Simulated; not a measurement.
# CrIr3: parallel and opposed starts

Aim: find out whether CrIr3 carries moments, and which collinear order costs least.

Calculated with an electronic-structure code; PBEsol; plane-wave spin-polarised DFT, collinear, PAW, self-consistent single point; PAW set soft_1.

Report form: the programs' logs are mostly left out.

## (1) The starting structure

The structure is cubic, space group Pm-3m (No. 221). Conventional cell: a = 3.814 Å, b = 3.814 Å, c = 3.814 Å, α = 90.00°, β = 90.00°, γ = 90.00°. Nearest to Cr lie 12 Ir at 2.70 Å. Ir has 4 Cr at 2.70 Å and 8 Ir at 2.70 Å nearest. Farther neighbours are not listed.

## (2) Start 1: ferro +

The first start has every moment pointing the same way.

File input.yaml:

```yaml
crystal:
  lattice:
    - [3.8141374133, 0.0, 0.0]
    - [0.0, 3.8141374133, 0.0]
    - [0.0, 0.0, 3.8141374133]
  atoms:
    - { symbol: Cr, position: [0.0, 0.0, 0.0], spin: 2.5 }
    - { symbol: Ir, position: [0.0, 0.5, 0.5] }
    - { symbol: Ir, position: [0.5, 0.5, 0.0] }
    - { symbol: Ir, position: [0.5, 0.0, 0.5] }
magnetization:
  spin_polarized: true
kpoints:
  mp_grid: { grid: [10, 10, 10] }
hamiltonian:
  xc: pbesol
  pseudopotentials: { kind: paw, paw: { folder: soft_1 }, xc_functional: pbe }
scf:
  occupations: { method: fermi_dirac, width: 0.1 }
  lower_state_search: "off"
checkpoint:
  write: ground.run
  compress: false
  write_wavefunctions: false
  write_every: 100000
output:
  write_density: true
  write_potential: true
  elf: true
  volumetric_format: npy
```

The run is started by

```
$ dft run input.yaml --threads 4 --pin off --max-ram 8192MiB --backend cpu --events-out ev --progress --plain --runs-dir out
```

Run time: 13 s. Hardware: 4 threads of Intel Xeon Platinum 8488C (Sapphire Rapids), shared host; peak memory 0.53 GiB.

Site moment by atom:

```tsv
atom	site moment (μB)
Cr1	1.64
Ir2	-0.16
Ir3	-0.16
Ir4	-0.16
```

The run ends ferromagnetic, with moments up to 1.64 μB.

Spin density in the ac plane at fractional y = 0.000, with atoms of Cr and Ir within 0.2 Å of it.

Ten even steps from '0' (-0.1 e/Å³) to '9' (2.3 e/Å³), each cell a mean:
```
75210000000135
42100000000013
11000000000001
00000000000000
00000000000000
00000000000000
00000000000000
00000000000000
00000000000000
00000000000000
10000000000001
32000000000012
64200000000125
96310000000147
```
Columns run along a (3.8 Å), rows up along c (3.8 Å). Atoms in or near the plane, at fractional coordinates: Cr at (0.00, 0.00), Ir at (0.50, 0.50).

Valence density in the ac plane at fractional y = 0.000, with atoms of Cr and Ir within 0.2 Å of it. It is the smooth field of the valence electrons, not physical close to the nuclei.

Values in e/Å³, 14 rows by 14 columns, each cell a mean:
```
16 10  3  1  0  0  0  0  0  0  0  1  5 12
 7  4  1  0  0  0  0  0  0  0  0  1  2  5
 1  1  1  0  0  0  1  1  0  0  0  0  1  1
 0  0  0  0  1  1  1  2  1  1  0  0  0  0
 0  0  0  0  1  3  4  5  4  2  1  0  0  0
 0  0  0  1  2  5  8  8  7  4  1  0  0  0
 0  0  0  1  2  6  9 10  8  5  2  1  0  0
 0  0  0  1  2  5  8  9  8  4  1  1  0  0
 0  0  0  1  1  3  5  6  5  3  1  0  0  0
 0  0  0  0  1  1  2  2  2  1  1  0  0  0
 1  1  0  0  0  1  1  1  1  0  0  0  0  1
 4  3  1  0  0  0  0  0  0  0  0  1  1  3
13  9  3  1  0  0  0  0  0  0  0  1  4 10
21 13  4  1  0  0  0  0  0  0  0  1  7 16
```
Columns run along a (3.8 Å), rows up along c (3.8 Å). Atoms in or near the plane, at fractional coordinates: Cr at (0.00, 0.00), Ir at (0.50, 0.50).

ELF in the ac plane at fractional y = 0.000, with atoms of Cr and Ir within 0.2 Å of it. It is the smooth field of the valence electrons, not physical close to the nuclei.

Ten even steps from '0' (0.14) to '9' (0.90), each cell a mean:
```
97400111100158
65201111110035
21012222222001
00122333322200
00223455542210
01124555553211
01124543553211
01124554553211
01223555543211
00122344432210
10012222222100
53101211121024
87300111100157
98510000000269
```
Columns run along a (3.8 Å), rows up along c (3.8 Å). Atoms in or near the plane, at fractional coordinates: Cr at (0.00, 0.00), Ir at (0.50, 0.50).

## (3) Start 2: antiferro q=(1/2,1/2,1/2) +−

Wavevectors q are in fractions of the reciprocal vectors of the first cell as typed.

Now an order with opposed moments, at the same cutoff and smearing.

This order needs a doubled cell of 8 atoms.

input.yaml, the sections that differ from step 2:

```yaml
crystal:
  lattice:
    - [7.6282748266, 0.0, 0.0]
    - [3.8141374133, 3.8141374133, 0.0]
    - [3.8141374133, 0.0, 3.8141374133]
  atoms:
    - { symbol: Cr, position: [0.0, 0.0, 0.0], spin: 2.5 }
    - { symbol: Cr, position: [0.5, 0.0, 0.0], spin: -2.5 }
    - { symbol: Ir, position: [0.5, 0.5, 0.5] }
    - { symbol: Ir, position: [0.0, 0.5, 0.5] }
    - { symbol: Ir, position: [0.0, 0.5, 0.0] }
    - { symbol: Ir, position: [0.5, 0.5, 0.0] }
    - { symbol: Ir, position: [0.0, 0.0, 0.5] }
    - { symbol: Ir, position: [0.5, 0.0, 0.5] }
kpoints:
  mp_grid: { grid: [5, 10, 10] }
# magnetization, hamiltonian, scf, checkpoint: as in step 2
# output: removed
```

Wall time 4.8 s (4 threads); peak memory 0.8 GiB.

Site moment by atom:

```tsv
atom	site moment (μB)
Cr1	1.50
Cr2	-1.50
Ir3	0.00
Ir4	0.00
Ir5	0.00
Ir6	0.00
Ir7	0.00
Ir8	0.00
```

The run ends antiferromagnetic, with moments up to 1.50 μB, 18.7 meV an atom above the first run in free energy.

## (4) Order 3, typed as antiferro q=(0,0,1/2) +−

The density is converged from the given moments; the state reached depends on that start.

This order needs a doubled cell of 8 atoms.

This run holds the same structure in another cell (a 7.628 → 3.814 Å, b 5.394 → 3.814 Å, c 5.394 → 7.628 Å, α 60.0 → 90.0°, β 45.0 → 90.0°, γ 45.0 → 90.0°).

input.yaml, the sections that differ from step 3:

```yaml
crystal:
  lattice:
    - [3.8141374133, 0.0, 0.0]
    - [0.0, 3.8141374133, 0.0]
    - [0.0, 0.0, 7.6282748266]
  atoms:
    - { symbol: Cr, position: [0.0, 0.0, 0.0], spin: 2.5 }
    - { symbol: Cr, position: [0.0, 0.0, 0.5], spin: -2.5 }
    - { symbol: Ir, position: [0.0, 0.5, 0.25] }
    - { symbol: Ir, position: [0.0, 0.5, 0.75] }
    - { symbol: Ir, position: [0.5, 0.5, 0.0] }
    - { symbol: Ir, position: [0.5, 0.5, 0.5] }
    - { symbol: Ir, position: [0.5, 0.0, 0.25] }
    - { symbol: Ir, position: [0.5, 0.0, 0.75] }
kpoints:
  mp_grid: { grid: [10, 10, 5] }
# magnetization, hamiltonian, scf, checkpoint: as in step 3
```

Run time: 14 s. Hardware: 4 threads; peak memory 1 GiB.

Site moment by atom:

```tsv
atom	site moment (μB)
Cr1	1.22
Cr2	-1.22
Ir3	0.00
Ir4	0.00
Ir5	-0.03
Ir6	0.03
Ir7	0.00
Ir8	0.00
```

The run ends antiferromagnetic, with moments up to 1.22 μB, 22.4 meV an atom above the first run in free energy.

## (5) Start 4: antiferro q=(0,1/2,1/2) +−

A self-consistent run from these starting moments shows which magnetic state they lead to.

The cell is doubled to 8 atoms to hold this order.

This run holds the same structure in another cell (b 3.814 → 7.628 Å, c 7.628 → 5.394 Å, α 90.0 → 45.0°).

input.yaml, the sections that differ from step 4:

```yaml
crystal:
  lattice:
    - [3.8141374133, 0.0, 0.0]
    - [0.0, 7.6282748266, 0.0]
    - [0.0, 3.8141374133, 3.8141374133]
  atoms:
    - { symbol: Cr, position: [0.0, 0.0, 0.0], spin: 2.5 }
    - { symbol: Cr, position: [0.0, 0.5, 0.0], spin: -2.5 }
    - { symbol: Ir, position: [0.0, 0.0, 0.5] }
    - { symbol: Ir, position: [0.0, 0.5, 0.5] }
    - { symbol: Ir, position: [0.5, 0.25, 0.0] }
    - { symbol: Ir, position: [0.5, 0.75, 0.0] }
    - { symbol: Ir, position: [0.5, 0.75, 0.5] }
    - { symbol: Ir, position: [0.5, 0.25, 0.5] }
kpoints:
  mp_grid: { grid: [10, 5, 10] }
# magnetization, hamiltonian, scf, checkpoint: as in step 4
```

Elapsed: 14 s, on 4 threads; peak memory 1.1 GiB; 54 s of CPU time.

The run ends antiferromagnetic, with moments up to 0.986 μB, 30.7 meV an atom above the first run in free energy.

## (6) The states side by side

Lowest of the starts tried; no proof of the ground state. Ranking, by row:

```tsv
typed order	final state	order kept	energy over the lowest (meV an atom)	energy (meV a magnetic atom)	largest moment (μB)	net moment (μB a cell)	atoms
ferro +	ferromagnetic	yes	0	0	1.635	1.171	4
antiferro q=(1/2,1/2,1/2) +-	antiferromagnetic	yes	18.65	74.62	1.5	0	8
antiferro q=(0,0,1/2) +-	antiferromagnetic	yes	22.43	89.72	1.219	0	8
antiferro q=(0,1/2,1/2) +-	antiferromagnetic	yes	30.7	122.8	0.986	0	8
```

## (7) Check by the couplings

Couplings from a run on the lowest state (constrained moments), for some of the shells:

```tsv
pair	distance (Å)	mean J (meV)	range within the shell (meV)
Cr–Cr	3.81	6.53	0
Cr–Cr	5.39	5.63	0
Cr–Cr	6.61	-1.21	0
Cr–Cr	7.63	0.656	0
Cr–Cr	8.53	0.228	0
Cr–Cr	9.34	-0.0899	0
```

With E = −Σ J e·e over ordered pairs, summed pair by pair out to 10.79 Å, the orders cost (meV a magnetic atom):

```tsv
typed order	self-consistent	from the couplings
ferro +	0.0	0.0
antiferro q=(1/2,1/2,1/2) +-	74.6	70.0
antiferro q=(0,0,1/2) +-	89.7	97.6
antiferro q=(0,1/2,1/2) +-	122.8	146.8
```

## (8) What came out

```json
{"lowest state found": "ferromagnetic (typed ferro +)", "largest site moment in that state": "1.64 μB", "net moment a cell in that state": "1.17 μB", "next state": "antiferromagnetic, 74.6 meV a magnetic atom higher"}
```

In words: Of the runs that finished, the ferromagnetic state from the start «ferro +» lies lowest, with moments up to 1.64 μB, 75 meV a magnetic atom below the next, an antiferromagnetic state. The couplings rank the orders as the self-consistent runs do; the largest miss is 24.0 meV, on an order at 123 meV.

What this leaves open: Only free energies at a smearing of 0.1 eV are compared; with states at the Fermi level the differences shift at zero width. Only the starts of this study were tried, which is no proof of the ground state: further patterns and wavevectors are not in the ranking. The cell is a computed entry of a database, at its computed volume; whether it is the phase that this substance takes at low temperature was not checked, so the results belong to this structure alone. The program's own search for lower states was off in the run that this rests on.

[Logs and program files are shortened in this print: banners, set-up blocks, solver, clock and traceback lines can be left out without a mark of their own.]

[Logs are printed without paths, hosts, clocks, repeated set-up lines and the standing remarks that a program may print on its own settings, such as how far it seeks lower states.]

[Hosts, paths, dates, database ids (printed as entryN), source tags and the programs' standing remarks are cut or masked in the printed files.]

[Where a cell is said to come from a database of computed structures, the database is the Materials Project.]
